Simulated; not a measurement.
**Where Se_F-Ge_Y puts its levels in the gap of YF3 (Pnma)**

Wanted: the transition levels of a complex in YF3 (Pnma), from a cell of 64 host atoms with 1 F and 1 Y taken out and 1 Se and 1 Ge put in.

Calculated with an electronic-structure code; place-levels on PBEsol runs: charge-transition levels and formation energies with image-charge correction and potential alignment at the atomic sites.

## 1. The structure

The cell holds 64 atoms: 15 Y, 47 F, 1 Ge and 1 Se. Its edges and angles: a = 9.320 Å, b = 9.320 Å, c = 8.738 Å, α = 90.0°, β = 90.0°, γ = 85.6°. It derives from YF3 (space group Pnma). Nearest the centre at fractional (0.402, 0.348, 0.662): Se51 at 1.14 Å, Ge37 at 1.14 Å, F41 at 2.27 Å, F58 at 2.27 Å, F63 at 2.29 Å, F47 at 2.29 Å, F56 at 2.70 Å, F11 at 2.93 Å.

Screening for the image-charge correction: ε∞ = (2.82, 2.74, 2.68), ε0 = (10.04, 9.91, 15.72), computed on the host (DFPT, PBEsol).

The cell's shortest repeat is 8.7 Å.

## 2. Charge states

Levels follow from differences of total energies between charge states, each relaxed by itself.

The atoms start from small random displacements, which break the site symmetry. Forces are taken at the zone centre alone. The cell holds 1 electron more than the neutral one, with a uniform background that keeps it neutral on the whole. The electron count is odd, so at least one spin is unpaired; this run locks the moment at 1 μB.

One state's input; the others differ in charge, spin, start and seed, and in occupations where the table says so.

qm1_M1.relax/input.yaml

```yaml
crystal:
  lattice:
    - [6.33103601, 6.83936156, 0.0]
    - [-6.33103601, 6.83936156, 0.0]
    - [0.0, 0.0, 8.73806166]
  atoms:
    - { symbol: "Y", position: [0.19045052, 0.55954948, 0.46932742] }
    - { symbol: "Y", position: [0.69045052, 0.05954948, 0.46932742] }
    - { symbol: "Y", position: [0.05954948, 0.19045052, 0.21932742] }
    - { symbol: "Y", position: [0.55954948, 0.69045052, 0.21932742] }
    - { symbol: "Y", position: [0.44045052, 0.30954948, 0.28067258] }
    - { symbol: "Y", position: [0.94045052, 0.80954948, 0.28067258] }
    - { symbol: "Y", position: [0.30954948, 0.94045052, 0.03067258] }
    - { symbol: "Y", position: [0.80954948, 0.44045052, 0.03067258] }
    - { symbol: F, position: [0.30095837, 0.13589914, 0.1890046] }
    - { symbol: F, position: [0.80095837, 0.63589914, 0.1890046] }
    - { symbol: F, position: [0.44904163, 0.11410086, 0.4390046] }
    - { symbol: F, position: [0.94904163, 0.61410086, 0.4390046] }
    - { symbol: F, position: [0.36410086, 0.69904163, 0.0609954] }
    - { symbol: F, position: [0.86410086, 0.19904163, 0.0609954] }
    - { symbol: F, position: [0.38589914, 0.55095837, 0.3109954] }
    - { symbol: F, position: [0.88589914, 0.05095837, 0.3109954] }
    - { symbol: F, position: [0.38655222, 0.86344778, 0.29472565] }
    - { symbol: F, position: [0.88655222, 0.36344778, 0.29472565] }
    - { symbol: F, position: [0.36344778, 0.38655222, 0.04472565] }
    - { symbol: F, position: [0.86344778, 0.88655222, 0.04472565] }
    - { symbol: F, position: [0.13655222, 0.11344778, 0.45527435] }
    - { symbol: F, position: [0.63655222, 0.61344778, 0.45527435] }
    - { symbol: F, position: [0.11344778, 0.63655222, 0.20527435] }
    - { symbol: F, position: [0.61344778, 0.13655222, 0.20527435] }
    - { symbol: F, position: [0.11410086, 0.94904163, 0.1890046] }
    - { symbol: F, position: [0.61410086, 0.44904163, 0.1890046] }
    - { symbol: F, position: [0.13589914, 0.80095837, 0.4390046] }
    - { symbol: F, position: [0.63589914, 0.30095837, 0.4390046] }
    - { symbol: F, position: [0.05095837, 0.38589914, 0.0609954] }
    - { symbol: F, position: [0.55095837, 0.88589914, 0.0609954] }
    - { symbol: F, position: [0.19904163, 0.36410086, 0.3109954] }
    - { symbol: F, position: [0.69904163, 0.86410086, 0.3109954] }
    - { symbol: "Y", position: [0.19045052, 0.55954948, 0.96932742] }
    - { symbol: "Y", position: [0.69045052, 0.05954948, 0.96932742] }
    - { symbol: "Y", position: [0.05954948, 0.19045052, 0.71932742] }
    - { symbol: "Y", position: [0.55954948, 0.69045052, 0.71932742] }
    - { symbol: Ge, position: [0.44045052, 0.30954948, 0.78067258] }
    - { symbol: "Y", position: [0.94045052, 0.80954948, 0.78067258] }
    - { symbol: "Y", position: [0.30954948, 0.94045052, 0.53067258] }
    - { symbol: "Y", position: [0.80954948, 0.44045052, 0.53067258] }
    - { symbol: F, position: [0.30095837, 0.13589914, 0.6890046] }
    - { symbol: F, position: [0.80095837, 0.63589914, 0.6890046] }
    - { symbol: F, position: [0.44904163, 0.11410086, 0.9390046] }
    - { symbol: F, position: [0.94904163, 0.61410086, 0.9390046] }
    - { symbol: F, position: [0.36410086, 0.69904163, 0.5609954] }
    - { symbol: F, position: [0.86410086, 0.19904163, 0.5609954] }
    - { symbol: F, position: [0.38589914, 0.55095837, 0.8109954] }
    - { symbol: F, position: [0.88589914, 0.05095837, 0.8109954] }
    - { symbol: F, position: [0.38655222, 0.86344778, 0.79472565] }
    - { symbol: F, position: [0.88655222, 0.36344778, 0.79472565] }
    - { symbol: Se, position: [0.36344778, 0.38655222, 0.54472565] }
    - { symbol: F, position: [0.86344778, 0.88655222, 0.54472565] }
    - { symbol: F, position: [0.13655222, 0.11344778, 0.95527435] }
    - { symbol: F, position: [0.63655222, 0.61344778, 0.95527435] }
    - { symbol: F, position: [0.11344778, 0.63655222, 0.70527435] }
    - { symbol: F, position: [0.61344778, 0.13655222, 0.70527435] }
    - { symbol: F, position: [0.11410086, 0.94904163, 0.6890046] }
    - { symbol: F, position: [0.61410086, 0.44904163, 0.6890046] }
    - { symbol: F, position: [0.13589914, 0.80095837, 0.9390046] }
    - { symbol: F, position: [0.63589914, 0.30095837, 0.9390046] }
    - { symbol: F, position: [0.05095837, 0.38589914, 0.5609954] }
    - { symbol: F, position: [0.55095837, 0.88589914, 0.5609954] }
    - { symbol: F, position: [0.19904163, 0.36410086, 0.8109954] }
    - { symbol: F, position: [0.69904163, 0.86410086, 0.8109954] }
  host:
    repeats: [1, 1, 2]
    atoms:
      - { symbol: "Y", position: [0.19045052, 0.55954948, 0.93865484] }
      - { symbol: "Y", position: [0.69045052, 0.05954948, 0.93865484] }
      # ... 30 more atoms of the perfect host
total_charge: -1
basis:
  ecutwfc: 420
  xc_grid: 2
hamiltonian:
  xc: pbesol
kpoints:
  mp_grid: { grid: [1, 1, 1] }
magnetization:
  spin_polarized: true
  initial_magnetization: 1
  spin_locking: { lock_magnetization: hard }
scf:
  occupations: { method: fixed }
  max_iter: 80
output:
  forces: true
  charged_corrections:
    epsilon: [2.82, 2.74, 2.68]
    static_epsilon: [10.04, 9.91, 15.72]
    defect_position: [0.402248, 0.347752, 0.66232]
relax:
  f_tol: 0.02
  max_steps: 80
  random_displacement: { seed: 5186 }
checkpoint:
  write: "../qm1_M1.relax.run"
  compress: false
  write_wavefunctions: true
  write_every: 100000
```

Run with:

```sh
$ dft run input.yaml --threads 4 --pin off --max-ram 6594MiB --backend cpu --events-out ev --progress --plain --runs-dir out
```

Defect states can disperse in a cell of this size, so the energy is taken again at a 2×2×2 shifted mesh, on the relaxed structure.

The run of this state that the levels use, under PBEsol:

qm1_M1.point/input.yaml

```yaml
crystal:
  checkpoint: "../qm1_M1.relax.run"
  host: checkpoint
total_charge: -1
basis:
  ecutwfc: 420
  xc_grid: 2
hamiltonian:
  xc: pbesol
kpoints:
  mp_grid: { grid: [2, 2, 2], shift: [0.5, 0.5, 0.5] }
magnetization:
  spin_polarized: true
  initial_magnetization: 1
  spin_locking: { lock_magnetization: hard }
scf:
  occupations: { method: fermi_dirac, width: 0.01 }
  max_iter: 80
output:
  forces: true
  eigenvalues: true
  charged_corrections:
    epsilon: [2.82, 2.74, 2.68]
    static_epsilon: [10.04, 9.91, 15.72]
    defect_position: [0.402248, 0.347752, 0.66232]
  eigenstates: { localisation: true }
  populations: true
  efg: {}
  band_densities: [{ bands: [v1, v1] }, { bands: [c1, c1] }]
  write_density: true
  write_potential: true
  volumetric_format: npy
checkpoint:
  read: "../qm1_M1.relax.run"
  write: "../qm1_M1.point.run"
  compress: false
  write_wavefunctions: false
  write_every: 100000
```

Relaxations under PBEsol at the zone centre alone; times on 4 threads of Arm Neoverse V2, shared host:

| charge | moment (μB) | occupations | outcome | steps | largest displacement against the far atoms (Å) | time |
| --- | --- | --- | --- | --- | --- | --- |
| −1 | 1 | fixed | converged | 16 | 0.51 | 2.7 min |
| 0 | 0 | fixed | not converged | - | - | 22 s |
| 0 | 0 | fermi-dirac | converged | 19 | 0.87 | 100 s |
| +1 | 1 | fixed | converged | 16 | 0.66 | 2.3 min |

Single points under PBEsol at a 2×2×2 shifted mesh; times on 4 threads of Arm Neoverse V2, shared host:

| charge | moment (μB) | occupations | outcome | time |
| --- | --- | --- | --- | --- |
| −1 | 1 | fermi-dirac | converged | 2.7 min |
| 0 | 0 | fermi-dirac | converged | 64 s |
| +1 | 1 | fermi-dirac | converged | 2 min |

Distances (Å) from the ideal centre to the nearest atoms after relaxation with PBEsol:

| charge | moment (μB) | 1. | 2. | 3. | 4. | 5. | 6. |
| --- | --- | --- | --- | --- | --- | --- | --- |
| −1 | 1 | Se 1.05 | Ge 1.33 | F 2.33 | F 2.38 | F 2.57 | F 2.68 |
| 0 | 0 | Se 0.97 | Ge 1.35 | F 2.19 | F 2.32 | F 2.67 | F 2.69 |
| +1 | 1 | Se 0.64 | Ge 1.65 | F 2.36 | F 2.36 | F 2.39 | F 2.39 |

## 3. Placing the levels, PBEsol

A charged cell interacts with its images and the background, and its potential has another zero than the host's. place-levels removes the first by a point-charge model, screened by the static dielectric constant since the ions have relaxed around the charge, and the second by comparing potentials at atoms far from the defect.

The host is a run of the defect-free crystal in the same cutoffs, grids and k-points, so that basis and sampling errors cancel in part in the differences. The host is run in a cell of 32 atoms on a matching mesh. Its band edges are searched through the zone by a band path, so the gap is smaller than, or equal to, that on the mesh. Chemical potentials are energies per atom of F (F2 molecule), Se (trigonal (grey) selenium), Y (hcp) and Ge (diamond), run with the same functional and cutoff.

levels.point.yaml

```yaml
host:
  run: host.point.run
states: [qm1_M1.point.run, q0.point.run, qp1_M1.point.run]
geometry_from:
  qm1_M1.point.run: qm1_M1.relax.run
  q0.point.run: q0.relax_smeared.run
  qp1_M1.point.run: qp1_M1.relax.run
  host.point.run: host.relax.run
chemical_potentials:
  F:
    energy: -797.642924
    dataset: <sha256 of the dataset>
  Se:
    energy: -5424.207155
    dataset: <sha256 of the dataset>
  "Y":
    energy: -3795.069672
    dataset: <sha256 of the dataset>
  Ge:
    energy: -4253.496485
    dataset: <sha256 of the dataset>
```

Run with:

```sh
$ dft place-levels levels.point.yaml -- --threads 4 --pin off --max-ram 6594MiB
```

Numbers of over 12 decimals in the logs are rounded to 6 here.

Output:

```text
[... repeated set-up lines and file paths are left out, and long positions are rounded to six places ...]
(+1/0) 3.031 eV above the valence edge, 4.855 eV under the conduction edge
(0/-1) 4.205 eV above the valence edge, 3.680 eV under the conduction edge
formation energy of charge +1: +11.477 eV with the Fermi level at the valence edge
formation energy of charge 0: +14.508 eV with the Fermi level at the valence edge
formation energy of charge -1: +18.713 eV with the Fermi level at the valence edge
  edges by pbesol, gap 7.885 eV; the host is sampled to repeats of 25.32 Å
  the defect's cells are sampled to repeats of 25.32 Å, like sampling
  charge +1: -104353.2751 eV with its correction of +0.276 eV, at epsilon [10.04, 9.91, 15.72], aligned at sites: +0.0884 eV, mean over 35 atomic sites at or beyond 4.37 Å from the defect at [0.4022, 0.3478, 0.6623], with -0.006833 for the charge's moments [...]
  charge 0: +0.000 eV for its dipole among its images, +0.000 omitted
  charge -1: -104334.9324 eV with its correction of +0.032 eV, at epsilon [10.04, 9.91, 15.72], aligned at sites: +0.1552 eV, mean over 35 atomic sites at or beyond 4.37 Å from the defect at [0.4022, 0.3478, 0.6623], with +0.000000 for the charge's moments [...]
  of states[2] (qp1_M1.point.run): how wide its charge is, is not read beside other atoms or cores, and a band state would take no correction. [...]
  of states[0] (qm1_M1.point.run): how wide its charge is, is not read beside other atoms or cores, and a band state would take no correction. [...]
```

Run time: 0.18 s. Hardware: 4 threads of Arm Neoverse V2, shared host.

Levels between the charges placed, in eV above the valence top:

|  | gap (eV) | (+1/0) | (0/−1) |
| --- | --- | --- | --- |
| PBEsol | 7.89 | 3.03 | 4.21 |

Corrections by state:

| charge | moment (μB) | image terms and alignment (eV) | band filling (eV) | ε used | over the lowest of its charge, as the program ranks them, band filling apart (eV) |
| --- | --- | --- | --- | --- | --- |
| +1 | 1.0 | 0.276 | - | principal values (9.91, 10.04, 15.72) | 0.000 |
| 0 | 0.0 | 0.000 | - | - | 0.000 |
| −1 | 1.0 | 0.032 | - | principal values (9.91, 10.04, 15.72) | 0.000 |

From the program's caveats on the states, each cut to its opening words:

- charge +1 (1 μB), −1 (1 μB): how wide its charge is, is not read beside other atoms or cores, and a band state would take no correction
- charge +1 (1 μB): its alignment with the host at atomic sites is doubtful: the mean over the far sites moves by +0.0830 eV from their farther parts to their nearer, more than [...]
- charge +1 (1 μB): its displacements don't fall off away from the defect: farther atoms stand 0.067 Å off the host's places

The host's formation energy from the elements is -4.160 eV per atom; it sets how far the chemical potentials can move.

Limit set by the element alone; other compounds of these elements are not counted. Chemical potentials from the elements' reference states: F 0.00 eV, Y -16.64 eV, Se 0.00 eV, Ge 0.00 eV. Formation energy by charge state (F-rich; gap 7.89 eV):

| charge | at valence top (eV) | at conduction bottom (eV) | correction included (eV) |
| --- | --- | --- | --- |
| +1 | -5.16 | 2.72 | 0.28 |
| 0 | -2.13 | -2.13 | 0.00 |
| −1 | 2.07 | -5.81 | 0.03 |

```csv
Fermi level (eV),lowest formation energy (eV)
0.00,-5.16
0.72,-4.45
1.43,-3.73
2.15,-3.01
2.87,-2.30
3.58,-2.13
4.30,-2.23
5.02,-2.95
5.74,-3.66
6.45,-4.38
7.17,-5.10
7.89,-5.81
```

Limit set by the element alone; other compounds of these elements are not counted. Chemical potentials from the elements' reference states: Y 0.00 eV, F -5.55 eV, Se 0.00 eV, Ge 0.00 eV. Formation energy by charge state (Y-rich; gap 7.89 eV):

| charge | at valence top (eV) | at conduction bottom (eV) | correction included (eV) |
| --- | --- | --- | --- |
| +1 | 5.93 | 13.82 | 0.28 |
| 0 | 8.96 | 8.96 | 0.00 |
| −1 | 13.17 | 5.28 | 0.03 |

Fermi level (eV), lowest formation energy (eV) and a bar from the least value:
```
     0.00       5.93 #####
     0.72       6.65 ###########
     1.43       7.36 #################
     2.15       8.08 #######################
     2.87       8.80 #############################
     3.58       8.96 ##############################
     4.30       8.86 #############################
     5.02       8.15 #######################
     5.74       7.43 ##################
     6.45       6.71 ############
     7.17       6.00 ######
     7.89       5.28
```

## 4. What a wrong or other choice does

The levels are placed again with one choice changed, to see how much they rest on it.

levels.try0.yaml is levels.point.yaml with these lines changed:

```diff
+epsilon: 1.0001
+static_epsilon: 1.0001
```

Run with:

```sh
$ dft place-levels levels.try0.yaml -- --threads 4 --pin off --max-ram 6594MiB
```

Output:

```text
(+1/0) 1.682 eV above the valence edge, 6.203 eV under the conduction edge
(0/-1) 5.544 eV above the valence edge, 2.342 eV under the conduction edge
formation energy of charge +1: +12.825 eV with the Fermi level at the valence edge
formation energy of charge 0: +14.508 eV with the Fermi level at the valence edge
formation energy of charge -1: +20.052 eV with the Fermi level at the valence edge
  edges by pbesol, gap 7.885 eV; the host is sampled to repeats of 25.32 Å
[... the lines on each state left out ...]
```

Run time: 0.18 s. Hardware: 4 threads of Arm Neoverse V2, shared host.

The change: no screening of the image charge.

Levels in eV above the valence top; the changed ones are not the defect's:

|  | gap (eV) | (+1/0) | (0/−1) |
| --- | --- | --- | --- |
| changed | 7.89 | 1.68 | 5.54 |
| as set up | 7.89 | 3.03 | 4.21 |

The largest shift is 1.35 eV.

## 5. Results

| Property | Result |
| --- | --- |
| gap of the host | 7.89 eV (PBEsol) |
| level (plus 1/0) | 3.03 eV above the valence top |
| level (0/minus 1) | 4.21 eV above the valence top |
| lowest of the charges placed, just above the valence top (0.02 eV) | +1 |
| lowest of the charges placed, just below the conduction bottom (0.02 eV) | −1 |
| lowest formation energy at mid-gap of the charges run, F-rich | -2.13 eV |
| lowest formation energy at mid-gap of the charges run, Y-rich | 8.96 eV |

**Reading.** Of the charges placed (−1, 0 and +1), the lowest changes at 3.03 eV (+1/0) and 4.21 eV (0/−1) above the valence top, in a gap of 7.89 eV. Charges above +1 and below −1 were not placed, so these runs say nothing of levels that involve them. States placed: +1 at 1 μB; 0 at 0 μB; −1 at 1 μB. Other spin states or structures, where not listed, weren't placed. Se and Ge is taken at its element; compounds, which aren't counted here, bound the chemical potentials and would shift these formation energies. The lowest formation energy (F-rich) is negative across the gap, so the defect would form by itself: these chemical potentials lie beyond what competing compounds allow, or the host is unstable against it. The program doubts the alignment of potentials for at least one state, a sign that the cell is small. What this leaves open: the images are only 8.7 Å apart; PBEsol makes the gap too small and tends to spread out bound carriers; where a gas molecule sets a chemical potential or the host's formation energy, its binding is uncorrected.

[Logs are printed without paths, hosts, clocks, repeated set-up lines and the standing remarks that a program may print on its own settings, such as how far it seeks lower states.]

[Hosts, paths, dates, database ids (printed as entryN), source tags and the programs' standing remarks are cut or masked in the printed files.]

[Where a table of states has a column of steps, it counts the stored structures, which are thinned; the runs took as many ionic steps or more.]

[A defect's name tells the site on which it was built; relaxed atoms can leave that site.]

[For some hosts the program warned that the k-mesh of the response run may be too coarse for force constants and the static dielectric constant; such warnings are not shown here.]
